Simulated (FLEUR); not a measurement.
# E(M) of FeCo (Wairauite)

How stiff is the moment of FeCo (Wairauite), and are there other minima?

Program: FLEUR MaX-R8.1. Level of theory: PBE; all-electron FLAPW, Dirac cores, scalar-relativistic bands. Results are calculated unless marked as measured.

## 1. The starting structure

Symmetry: Pm-3m, No. 221, cubic system. Conventional cell: a = 2.857 Å, b = 2.857 Å, c = 2.857 Å, α = 90.00°, β = 90.00°, γ = 90.00°. Nearest to Fe lie 8 Co at 2.47 Å. Nearest to Co lie 8 Fe at 2.47 Å. Farther neighbours are not listed.

Structure file:

```xyz
2
Lattice="2.8570 0.0000 0.0000 0.0000 2.8570 0.0000 0.0000 0.0000 2.8570" Properties=species:S:1:pos:R:3 pbc="T T T"
Fe    1.4285    1.4285    1.4285
Co    0.0000    0.0000    0.0000
```

## 2. The free run

The free run tells which range of moments is worth scanning.

inpgen writes inp.xml from crystal.txt; cutoffs, mixing, functional, smearing and local orbitals are then set in the file. The k list default-1 (kpts.xml, not shown) is a Γ-centred 10×10×10 mesh; where the ranks do not divide the number of points, some are split in two of half the weight.

inp.xml reads:

```
<?xml version="1.0" encoding="UTF-8" standalone="no"?>
<fleurInput fleurInputVersion="0.39">
   <comment>
      FeCo
   </comment>
   <calculationSetup>
      <cutoffs Kmax="3.6" Gmax="10.8" GmaxXC="10.8" numbands="0"/>
      <scfLoop itmax="90" minDistance="0.00002" maxIterBroyd="15" imix="Anderson" alpha="0.05" precondParam="0.0" spinf="2.0" sdNocoIR="T"/>
      <coreElectrons ctail="T" frcor="F" kcrel="0" coretail_lmax="0"/>
      <xcFunctional name="pbe" relativisticCorrections="F"/>
      <magnetism jspins="2"/>
      <soc l_soc="F" theta="0.0" phi="0.0" spav="F"/>
      <expertModes spex="0" secvar="F"/>
      <geometryOptimization l_f="F" forcealpha="1.0" forcemix="BFGS" epsdisp="0.00001" epsforce="0.00001"/>
      <ldaU l_linMix="F" mixParam="0.05" spinf="1.0"/>
   </calculationSetup>
   <cell>
      <bzIntegration valenceElectrons="33.0" mode="hist" fermiSmearingEnergy="0.00183747">
         <kPointListSelection listName="default-1"/>
         <xi:include xmlns:xi="http://www.w3.org/2001/XInclude" href="kpts.xml"> </xi:include>
      </bzIntegration>
      <xi:include xmlns:xi="http://www.w3.org/2001/XInclude" href="sym.xml"> </xi:include>
      <bulkLattice scale="1.0">
         <bravaisMatrix>
            <row-1>    5.3989475379821998     0.0000000000000000     0.0000000000000000</row-1>
            <row-2>    0.0000000000000000     5.3989475379821998     0.0000000000000000</row-2>
            <row-3>    0.0000000000000000     0.0000000000000000     5.3989475379821998</row-3>
         </bravaisMatrix>
      </bulkLattice>
   </cell>
   <atomSpecies>
      <species name="Iron (Fe) 2.801" element="Fe" atomicNumber="26">
         <mtSphere radius="2.28" gridPoints="753" logIncrement="0.016"/>
         <atomicCutoffs lmax="8" lnonsphr="6"/>
         <electronConfig flipSpins="F">
            <coreConfig>(1s1/2) (2s1/2) (2p1/2) (2p3/2)</coreConfig>
            <valenceConfig>(3s1/2) (3p1/2) (3p3/2) (4s1/2) (3d3/2) (3d5/2)</valenceConfig>
            <stateOccupation state="(3d3/2)" spinUp="1.4005" spinDown="0.9995"/>
            <stateOccupation state="(3d5/2)" spinUp="3.0" spinDown="0.6"/>
         </electronConfig>
         <energyParameters s="4" p="4" d="3" f="4"/>
         <lo type="SCLO" l="0" n="3" eDeriv="0"/>
         <lo type="SCLO" l="1" n="3" eDeriv="0"/>
      </species>
      <species name="Cobalt (Co2.000" element="Co" atomicNumber="27">
         <mtSphere radius="2.28" gridPoints="753" logIncrement="0.016"/>
         <atomicCutoffs lmax="8" lnonsphr="6"/>
         <electronConfig flipSpins="F">
            <coreConfig>(1s1/2) (2s1/2) (2p1/2) (2p3/2)</coreConfig>
            <valenceConfig>(3s1/2) (3p1/2) (3p3/2) (4s1/2) (3d3/2) (3d5/2)</valenceConfig>
            <stateOccupation state="(3d3/2)" spinUp="1.5" spinDown="1.3"/>
            <stateOccupation state="(3d5/2)" spinUp="3.0" spinDown="1.2"/>
         </electronConfig>
         <energyParameters s="4" p="4" d="3" f="4"/>
         <lo type="SCLO" l="0" n="3" eDeriv="0"/>
         <lo type="SCLO" l="1" n="3" eDeriv="0"/>
      </species>
   </atomSpecies>
   <atomGroups>
      <atomGroup species="Iron (Fe) 2.801">
         <relPos label="                   1">1.000/2.000 1.000/2.000 1.000/2.000</relPos>
         <force calculate="T" relaxXYZ="TTT"/>
      </atomGroup>
      <atomGroup species="Cobalt (Co2.000">
         <relPos label="                   2">.0000000000 .0000000000 .0000000000</relPos>
         <force calculate="T" relaxXYZ="TTT"/>
      </atomGroup>
   </atomGroups>
   <output dos="F" band="F" slice="F">
      <bandDOS minEnergy="-.5*Htr" maxEnergy="0.5*Htr" sigma="0.015" storeEVData="T"/>
      <plotting iplot="0" polar="F">
         <plot TwoD="T" vec1="  1.0  0.0  0.0" vec2="  0.0  1.0  0.0" vec3="  0.0  0.0  1.0" zero="  0.0  0.0  0.0" file="plot"/>
      </plotting>
      <moessbauerParams electricFieldGradient="F" isomerShift="F" coreHyperfine="F" valenceHyperfine="F"/>
   </output>
</fleurInput>
```

crystal.txt reads:

```
FeCo
&input film=F cartesian=F /
2.85700000000  0.00000000000  0.00000000000
0.00000000000  2.85700000000  0.00000000000
0.00000000000  0.00000000000  2.85700000000
1.8897261246
1.0 1.0 1.0

2
26 0.50000000000  0.50000000000  0.50000000000 : 2.801
27 0.00000000000  0.00000000000  0.00000000000 : 2.000

&kpt div1=10 div2=10 div3=10 gamma=T /
```

Started as:

```
$ OMP_NUM_THREADS=1 inpgen -f crystal.txt > inpgen.log  # inp.xml is then edited as shown
$ OMP_NUM_THREADS=1 mpirun -n 4 fleur_MPI > fleur.log
```

Log:

```text
Welcome to FLEUR        (www.flapw.de)
      MaX-Release 8.1          (www.max-centre.eu)

 ========== k-point set info ==========
 Selected k-point list: default-1
 k-point list type: mesh
 10 x 10 x 10
 Number of k points: 56

 ------------Calculation Setup---------------------------
 Number of MPI-tasks      :            4
 Number of PE/node        :            4
 Number of OMP-threads    :            1
 k-points in parallel     :            4
 pe's per k-point         :            1
 No of k-point loops      :           14
 Eigenvalue solver        :       lapack
 Number of basis functions:          148
 Approximate size of matrices (H+S) per k-point:         0.000 GB
 --------------------------------------------------------
 Iteration:     1   Distance:      15.99679615 me/bohr^3
 Iteration:     2   Distance:      11.89996469 me/bohr^3
 Iteration:     3   Distance:      11.16260520 me/bohr^3
 Iteration:     4   Distance:       8.18343117 me/bohr^3
 Iteration:     5   Distance:       6.17143077 me/bohr^3
 Iteration:     6   Distance:       1.97003516 me/bohr^3
 Iteration:     7   Distance:       1.44764130 me/bohr^3
 Iteration:     8   Distance:       1.28572677 me/bohr^3
 Iteration:     9   Distance:       0.51833008 me/bohr^3
 Iteration:    10   Distance:       0.35302891 me/bohr^3
 Iteration:    11   Distance:       0.23981668 me/bohr^3
 Iteration:    12   Distance:       0.18688971 me/bohr^3
 Iteration:    13   Distance:       0.11873441 me/bohr^3
 Iteration:    14   Distance:       0.06438245 me/bohr^3
 Iteration:    15   Distance:       0.04619641 me/bohr^3
 Iteration:    16   Distance:       0.02749721 me/bohr^3
 Iteration:    17   Distance:       0.02391558 me/bohr^3
 Iteration:    18   Distance:       0.01978758 me/bohr^3
 Iteration:    19   Distance:       0.00515505 me/bohr^3
 Iteration:    20   Distance:       0.00127399 me/bohr^3
 Iteration:    21   Distance:       0.00111899 me/bohr^3
 Iteration:    22   Distance:       0.00026524 me/bohr^3
 Iteration:    23   Distance:       0.00010652 me/bohr^3
 Iteration:    24   Distance:       0.00004505 me/bohr^3
 Iteration:    25   Distance:       0.00000452 me/bohr^3

 ********************************************************************
 Run finished successfully
 Stop message:
   all done
 ********************************************************************

--- out.xml (last complete iteration) ---
<iteration numberForCurrentRun="   25" overallNumber="   25">
         <energyParameters units="Htr">
            <atomicEP atomType="1" spin="1" branch="4s" branchLowest="-2.91" branchHighest="1.89" value="0.1893156237"/>
            <atomicEP atomType="1" spin="1" branch="4p" branchLowest="-1.65" branchHighest="2.47" value="0.3222697912"/>
            <atomicEP atomType="1" spin="1" branch="3d" branchLowest="-9.99" branchHighest="0.37" value="0.2438943607"/>
            <atomicEP atomType="1" spin="1" branch="4f" branchLowest="-9.99" branchHighest="3.52" value="0.6356181989"/>
            <loAtomicEP atomType="1" spin="1" branch="3s" branchLowest="-29.55" branchHighest="-2.91" value="-2.9168975465"/>
            <loAtomicEP atomType="1" spin="1" branch="3p" branchLowest="-25.08" branchHighest="-1.65" value="-1.6689823844"/>
            <atomicEP atomType="2" spin="1" branch="4s" branchLowest="-3.19" branchHighest="1.79" value="0.1996496167"/>
            <atomicEP atomType="2" spin="1" branch="4p" branchLowest="-1.83" branchHighest="2.38" value="0.3378581161"/>
            <atomicEP atomType="2" spin="1" branch="3d" branchLowest="-9.99" branchHighest="0.36" value="0.2513031143"/>
            <atomicEP atomType="2" spin="1" branch="4f" branchLowest="-9.99" branchHighest="3.60" value="0.6558842893"/>
            <loAtomicEP atomType="2" spin="1" branch="3s" branchLowest="-32.44" branchHighest="-3.19" value="-3.1907864500"/>
            <loAtomicEP atomType="2" spin="1" branch="3p" branchLowest="-27.69" branchHighest="-1.83" value="-1.8408895657"/>
            <atomicEP atomType="1" spin="2" branch="4s" branchLowest="-2.79" branchHighest="1.98" value="0.1925905775"/>
            <atomicEP atomType="1" spin="2" branch="4p" branchLowest="-1.53" branchHighest="2.56" value="0.3185967026"/>
            <atomicEP atomType="1" spin="2" branch="3d" branchLowest="-9.99" branchHighest="0.49" value="0.3297562828"/>
            <atomicEP atomType="1" spin="2" branch="4f" branchLowest="-9.99" branchHighest="3.61" value="0.6267273176"/>
            <loAtomicEP atomType="1" spin="2" branch="3s" branchLowest="-29.49" branchHighest="-2.79" value="-2.7953179927"/>
            <loAtomicEP atomType="1" spin="2" branch="3p" branchLowest="-25.04" branchHighest="-1.53" value="-1.5503548943"/>
            <atomicEP atomType="2" spin="2" branch="4s" branchLowest="-3.10" branchHighest="1.84" value="0.1864983269"/>
            <atomicEP atomType="2" spin="2" branch="4p" branchLowest="-1.74" branchHighest="2.43" value="0.3188577342"/>
            <atomicEP atomType="2" spin="2" branch="3d" branchLowest="-9.99" branchHighest="0.44" value="0.3081612241"/>
            <atomicEP atomType="2" spin="2" branch="4f" branchLowest="-9.99" branchHighest="3.65" value="0.6327717204"/>
            <loAtomicEP atomType="2" spin="2" branch="3s" branchLowest="-32.40" branchHighest="-3.10" value="-3.1083503419"/>
            <loAtomicEP atomType="2" spin="2" branch="3p" branchLowest="-27.66" branchHighest="-1.74" value="-1.7606887692"/>
         </energyParameters>
         <bandgap value="0.0007140434" units="eV"/>
         <sumValenceSingleParticleEnergies value="-28.2111006773" units="Htr"/>
         <FermiEnergy value="0.3552274856" units="Htr"/>
         <valenceDensity>
            <mtCharges spin="1">
               <mtCharge atomType="1" total="8.8180387" s="1.1927086" p="3.1710197" d="4.4374093" f="0.0127697"/>
               <mtCharge atomType="2" total="8.9020910" s="1.2059513" p="3.1811705" d="4.4972796" f="0.0132496"/>
            </mtCharges>
            <mtCharges spin="2">
               <mtCharge atomType="1" total="5.9635351" s="1.1851677" p="3.1986603" d="1.5644204" f="0.0124347"/>
               <mtCharge atomType="2" total="7.0810938" s="1.2123715" p="3.2210351" d="2.6361390" f="0.0093126"/>
            </mtCharges>
            <spinDependentCharge spin="1" total="18.7809465" interstitial="1.0608168" mtSpheres="17.7201297"/>
            <spinDependentCharge spin="2" total="14.2190535" interstitial="1.1744246" mtSpheres="13.0446289"/>
            <totalCharge value="33.0000000000"/>
         </valenceDensity>
         <coreStates atomType="     1" atomicNumber=" 26" spin="1" kinEnergy="    574.5857170385" eigValSum="   -361.3643356918" lostElectrons=" 0.000000">
            <state n="1" l="0" j="0.5" energy="-256.5557604860" weight="1.0000000000"/>
            <state n="2" l="0" j="0.5" energy="-29.5483214422" weight="1.0000000000"/>
            <state n="2" l="1" j="0.5" energy="-25.3921455959" weight="1.0000000000"/>
            <state n="2" l="1" j="1.5" energy="-24.9340540838" weight="2.0000000000"/>
         </coreStates>
         <coreStates atomType="     1" atomicNumber=" 26" spin="2" kinEnergy="    575.1366690609" eigValSum="   -361.1892149977" lostElectrons=" 0.000000">
            <state n="1" l="0" j="0.5" energy="-256.5561815461" weight="1.0000000000"/>
            <state n="2" l="0" j="0.5" energy="-29.4945950172" weight="1.0000000000"/>
            <state n="2" l="1" j="0.5" energy="-25.3523278777" weight="1.0000000000"/>
            <state n="2" l="1" j="1.5" energy="-24.8930552783" weight="2.0000000000"/>
         </coreStates>
         <coreStates atomType="     2" atomicNumber=" 27" spin="1" kinEnergy="    624.7362374731" eigValSum="   -393.8918488036" lostElectrons=" 0.000000">
            <state n="1" l="0" j="0.5" energy="-278.3717976646" weight="1.0000000000"/>
            <state n="2" l="0" j="0.5" energy="-32.4388517007" weight="1.0000000000"/>
            <state n="2" l="1" j="0.5" energy="-28.0566160207" weight="1.0000000000"/>
            <state n="2" l="1" j="1.5" energy="-27.5122917088" weight="2.0000000000"/>
         </coreStates>
         <coreStates atomType="     2" atomicNumber=" 27" spin="2" kinEnergy="    625.1281081853" eigValSum="   -393.7649994217" lostElectrons=" 0.000000">
            <state n="1" l="0" j="0.5" energy="-278.3721107095" weight="1.0000000000"/>
            <state n="2" l="0" j="0.5" energy="-32.3998077173" weight="1.0000000000"/>
            <state n="2" l="1" j="0.5" energy="-28.0278521897" weight="1.0000000000"/>
            <state n="2" l="1" j="1.5" energy="-27.4826144026" weight="2.0000000000"/>
         </coreStates>
         <allElectronCharges>
            <spinDependentCharge spin="1" total="28.7809465" interstitial="1.0608168" mtSpheres="27.7201297"/>
            <spinDependentCharge spin="2" total="24.2190535" interstitial="1.1744246" mtSpheres="23.0446289"/>
            <totalCharge value="53.0000000004"/>
         </allElectronCharges>
         <magneticMomentsInMTSpheres units="muBohr">
            <globalMagMoment atomType="1" vec="0.00000   0.00000   2.85450"/>
            <localMagMoment atomType="1" vec="0.00000   0.00000   2.85450"/>
            <globalMagMoment atomType="2" vec="0.00000   0.00000   1.82100"/>
            <localMagMoment atomType="2" vec="0.00000   0.00000   1.82100"/>
         </magneticMomentsInMTSpheres>
         <moessbauerParams unitsHFF="kG" unitsIS="e/bohr^3" unitsEFG="Htr/bohr^2">
         </moessbauerParams>
         <totalEnergy value="    -2666.2833170663" units="Htr">
            <sumOfEigenvalues value="    -1538.4214995921">
               <coreElectrons value="-1510.2103989148"/>
               <valenceElectrons value="-28.2111006773"/>
            </sumOfEigenvalues>
            <densityCoulombPotentialIntegral value="-4092.6243274210"/>
            <densityEffectivePotentialIntegral value="-4242.7818625769"/>
            <chargeDenXCDenIntegral value="-115.6563701740"/>
            <FockExchangeEnergyValence value="0.0000000000"/>
            <FockExchangeEnergyCore value="0.0000000000"/>
            <atomTypeDependentContributions atomType="1">
               <electronNucleiInteractionDifferentMTs value="1519.3299597119"/>
               <MadelungTerm value="-10.9973765935"/>
            </atomTypeDependentContributions>
            <atomTypeDependentContributions atomType="2">
               <electronNucleiInteractionDifferentMTs value="1667.9478571669"/>
               <MadelungTerm value="-10.3999526942"/>
            </atomTypeDependentContributions>
            <tkbTimesEntropy value="0.0004050980"/>
            <freeEnergy value="-2666.2837221643"/>
            <extrapolationTo0K value="-2666.2835196153"/>
         </totalEnergy>
         <densityConvergence units="me/bohr^3">
            <chargeDensity spin="1" distance="0.0000024927"/>
            <chargeDensity spin="2" distance="0.0000026950"/>
            <overallChargeDensity distance="0.0000045201"/>
            <spinDensity distance="0.0000025538"/>
         </densityConvergence>
      </iteration>
```

Wall time 17 s (4 MPI ranks of Intel Xeon Platinum 8259CL at 2.50GHz (Skylake/Cascade Lake), shared host); peak memory 0.25 GiB; 68 s of CPU time.

Read from the output:

| Property | Result |
| --- | --- |
| free energy | -72553.2762 eV |
| program's band gap on this mesh (in a metal only a level spacing) | 7.14e-4 eV |
| magnetization | 4.562 μB |
| final state | ferromagnetic |
| largest moment | 2.854 μB |

After 25 cycles the largest moment stands at 2.85 μB.

## 3. No spin polarisation

inp.xml, as its differences from that of step 2:

```diff
@@ -10,3 +10,3 @@
       <xcFunctional name="pbe" relativisticCorrections="F"/>
-      <magnetism jspins="2"/>
+      <magnetism jspins="1"/>
       <soc l_soc="F" theta="0.0" phi="0.0" spav="F"/>
@@ -31,3 +31,3 @@
    <atomSpecies>
-      <species name="Iron (Fe) 2.801" element="Fe" atomicNumber="26">
+      <species name="Iron (Fe)" element="Fe" atomicNumber="26">
          <mtSphere radius="2.28" gridPoints="753" logIncrement="0.016"/>
@@ -37,4 +37,4 @@
             <valenceConfig>(3s1/2) (3p1/2) (3p3/2) (4s1/2) (3d3/2) (3d5/2)</valenceConfig>
-            <stateOccupation state="(3d3/2)" spinUp="1.4005" spinDown="0.9995"/>
-            <stateOccupation state="(3d5/2)" spinUp="3.0" spinDown="0.6"/>
+            <stateOccupation state="(3d3/2)" spinUp="1.200000" spinDown="1.200000"/>
+            <stateOccupation state="(3d5/2)" spinUp="1.800000" spinDown="1.800000"/>
          </electronConfig>
@@ -44,3 +44,3 @@
       </species>
-      <species name="Cobalt (Co2.000" element="Co" atomicNumber="27">
+      <species name="Cobalt (Co)" element="Co" atomicNumber="27">
          <mtSphere radius="2.28" gridPoints="753" logIncrement="0.016"/>
@@ -50,4 +50,4 @@
             <valenceConfig>(3s1/2) (3p1/2) (3p3/2) (4s1/2) (3d3/2) (3d5/2)</valenceConfig>
-            <stateOccupation state="(3d3/2)" spinUp="1.5" spinDown="1.3"/>
-            <stateOccupation state="(3d5/2)" spinUp="3.0" spinDown="1.2"/>
+            <stateOccupation state="(3d3/2)" spinUp="1.400000" spinDown="1.400000"/>
+            <stateOccupation state="(3d5/2)" spinUp="2.100000" spinDown="2.100000"/>
          </electronConfig>
@@ -59,3 +59,3 @@
    <atomGroups>
-      <atomGroup species="Iron (Fe) 2.801">
+      <atomGroup species="Iron (Fe)">
          <relPos label="                   1">1.000/2.000 1.000/2.000 1.000/2.000</relPos>
@@ -63,3 +63,3 @@
       </atomGroup>
-      <atomGroup species="Cobalt (Co2.000">
+      <atomGroup species="Cobalt (Co)">
          <relPos label="                   2">.0000000000 .0000000000 .0000000000</relPos>
```

crystal.txt, as its differences from that of step 2:

```diff
@@ -9,4 +9,4 @@
 2
-26 0.50000000000  0.50000000000  0.50000000000 : 2.801
-27 0.00000000000  0.00000000000  0.00000000000 : 2.000
+26 0.50000000000  0.50000000000  0.50000000000
+27 0.00000000000  0.00000000000  0.00000000000
```

Log:

```text
[banner, memory and clock lines left out]
Welcome to FLEUR        (www.flapw.de)
      MaX-Release 8.1          (www.max-centre.eu)

 ========== k-point set info ==========
 Selected k-point list: default-1
 k-point list type: mesh
 10 x 10 x 10
 Number of k points: 56

 [... set-up left out ...]
 Iteration:     1   Distance:      21.53439135 me/bohr^3
 Iteration:     2   Distance:      13.76142688 me/bohr^3
 Iteration:     3   Distance:       8.43060406 me/bohr^3
 Iteration:     4   Distance:       5.74753329 me/bohr^3
 Iteration:     5   Distance:       7.50425299 me/bohr^3
 Iteration:     6   Distance:       2.09443343 me/bohr^3
 Iteration:     7   Distance:       0.59183696 me/bohr^3
 Iteration:     8   Distance:       0.52345056 me/bohr^3
[... lines left out ...]
 Iteration:    12   Distance:       0.00530041 me/bohr^3
 Iteration:    13   Distance:       0.00396311 me/bohr^3
 Iteration:    14   Distance:       0.00016411 me/bohr^3
 Iteration:    15   Distance:       0.00009598 me/bohr^3
 Iteration:    16   Distance:       0.00006893 me/bohr^3
 Iteration:    17   Distance:       0.00001181 me/bohr^3

 ********************************************************************
 Run finished successfully
 Stop message:
   all done
 ********************************************************************

--- out.xml (last complete iteration) ---
<iteration numberForCurrentRun="   17" overallNumber="   17">
         [... left out ...]
         <bandgap value="0.0057439779" units="eV"/>
         <sumValenceSingleParticleEnergies value="-28.1848210630" units="Htr"/>
         <FermiEnergy value="0.3316452541" units="Htr"/>
         [... left out ...]
         <totalEnergy value="    -2666.2361835669" units="Htr">
            <sumOfEigenvalues value="    -1538.5739801801">
               <coreElectrons value="-1510.3891591170"/>
               <valenceElectrons value="-28.1848210630"/>
            </sumOfEigenvalues>
         [... left out ...]
            <freeEnergy value="-2666.2387240808"/>
            <extrapolationTo0K value="-2666.2374538239"/>
         </totalEnergy>
         <densityConvergence units="me/bohr^3">
            <chargeDensity spin="1" distance="0.0000118064"/>
         </densityConvergence>
      </iteration>
```

It took 8.2 s on 4 MPI ranks; peak memory 0.21 GiB; 32 s of CPU time.

Read from the output:

- free energy: -72552.0517 eV
- program's band gap on this mesh (in a metal only a level spacing): 0.005744 eV
- final state: non-magnetic (no spin polarisation)

Its energy lies +1224.5 meV a cell from the free run's.

(Part 1 of 2 ends here.)

[Logs and program files are shortened in this print: banners, set-up blocks, solver, clock and traceback lines can be left out without a mark of their own.]

[Logs are printed without paths, hosts, clocks, repeated set-up lines and the standing remarks that a program may print on its own settings, such as how far it seeks lower states.]

[Hosts, paths, dates, database ids (printed as entryN), source tags and the programs' standing remarks are cut or masked in the printed files.]

[Where a cell is said to come from a database of computed structures, the database is the Materials Project.]
